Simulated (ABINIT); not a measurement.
Planning a run of ABINIT 10.8.3 on LiBr (Fm-3m). The input:

```
acell 3*1.0 Angstrom
rprim 
  0.000000000000 2.750650000000 2.750650000000
  2.750650000000 0.000000000000 2.750650000000
  2.750650000000 2.750650000000 0.000000000000
ntypat 2
znucl 3 35
natom 2
typat 1 2
xred 
  0.000000000000 0.000000000000 0.000000000000
  0.500000000000 0.500000000000 0.500000000000
pp_dirpath "pseudos"
pseudos "Li.upf, Br.upf"
ecut 33
nspinor 2
ngkpt 4 4 4
nshiftk 1
shiftk 0 0 0
kptopt 1
chksymbreak 0
iscf -2
irdden 1
istwfk *1
nband 92
nbdbuf 8
tolwfr 1e-09
nstep 60
prtvol 0
indata_prefix "in"
outdata_prefix "out"
tmpdata_prefix "tmp"
```

```sh
OMP_NUM_THREADS=1 mpirun -n 4 abinit run.abi > log
```

Question: Estimate wall time and host memory on 4 MPI ranks of Intel Xeon Platinum 8488C (Sapphire Rapids), shared host.

It took 30 s; on shared hardware allow 15 s to 59 s. Peak host memory was 0.36 GiB.

[Paths, hosts, dates, memory and timing lines, banners, echoed tables and standing remarks are left out of the program output.]

[Logs are printed without paths, hosts, clocks, repeated set-up lines and the standing remarks that a program may print on its own settings, such as how far it seeks lower states.]

[Runs of the session that timed out or met a known fault of the program may be left out.]

[Hosts, paths, dates, database ids (printed as entryN), source tags and the programs' standing remarks are cut or masked in the printed files.]

[G0W0 gaps are taken among the corrected bands and points alone; a level outside them can change the order at an edge.]

[Where the unnamed code stands beside ABINIT at settings called matched, ABINIT's density can come from a denser mesh and the files from another edition; pairs whose starting gaps differed by over 0.03 eV were left out, so agreement reads better than it is.]
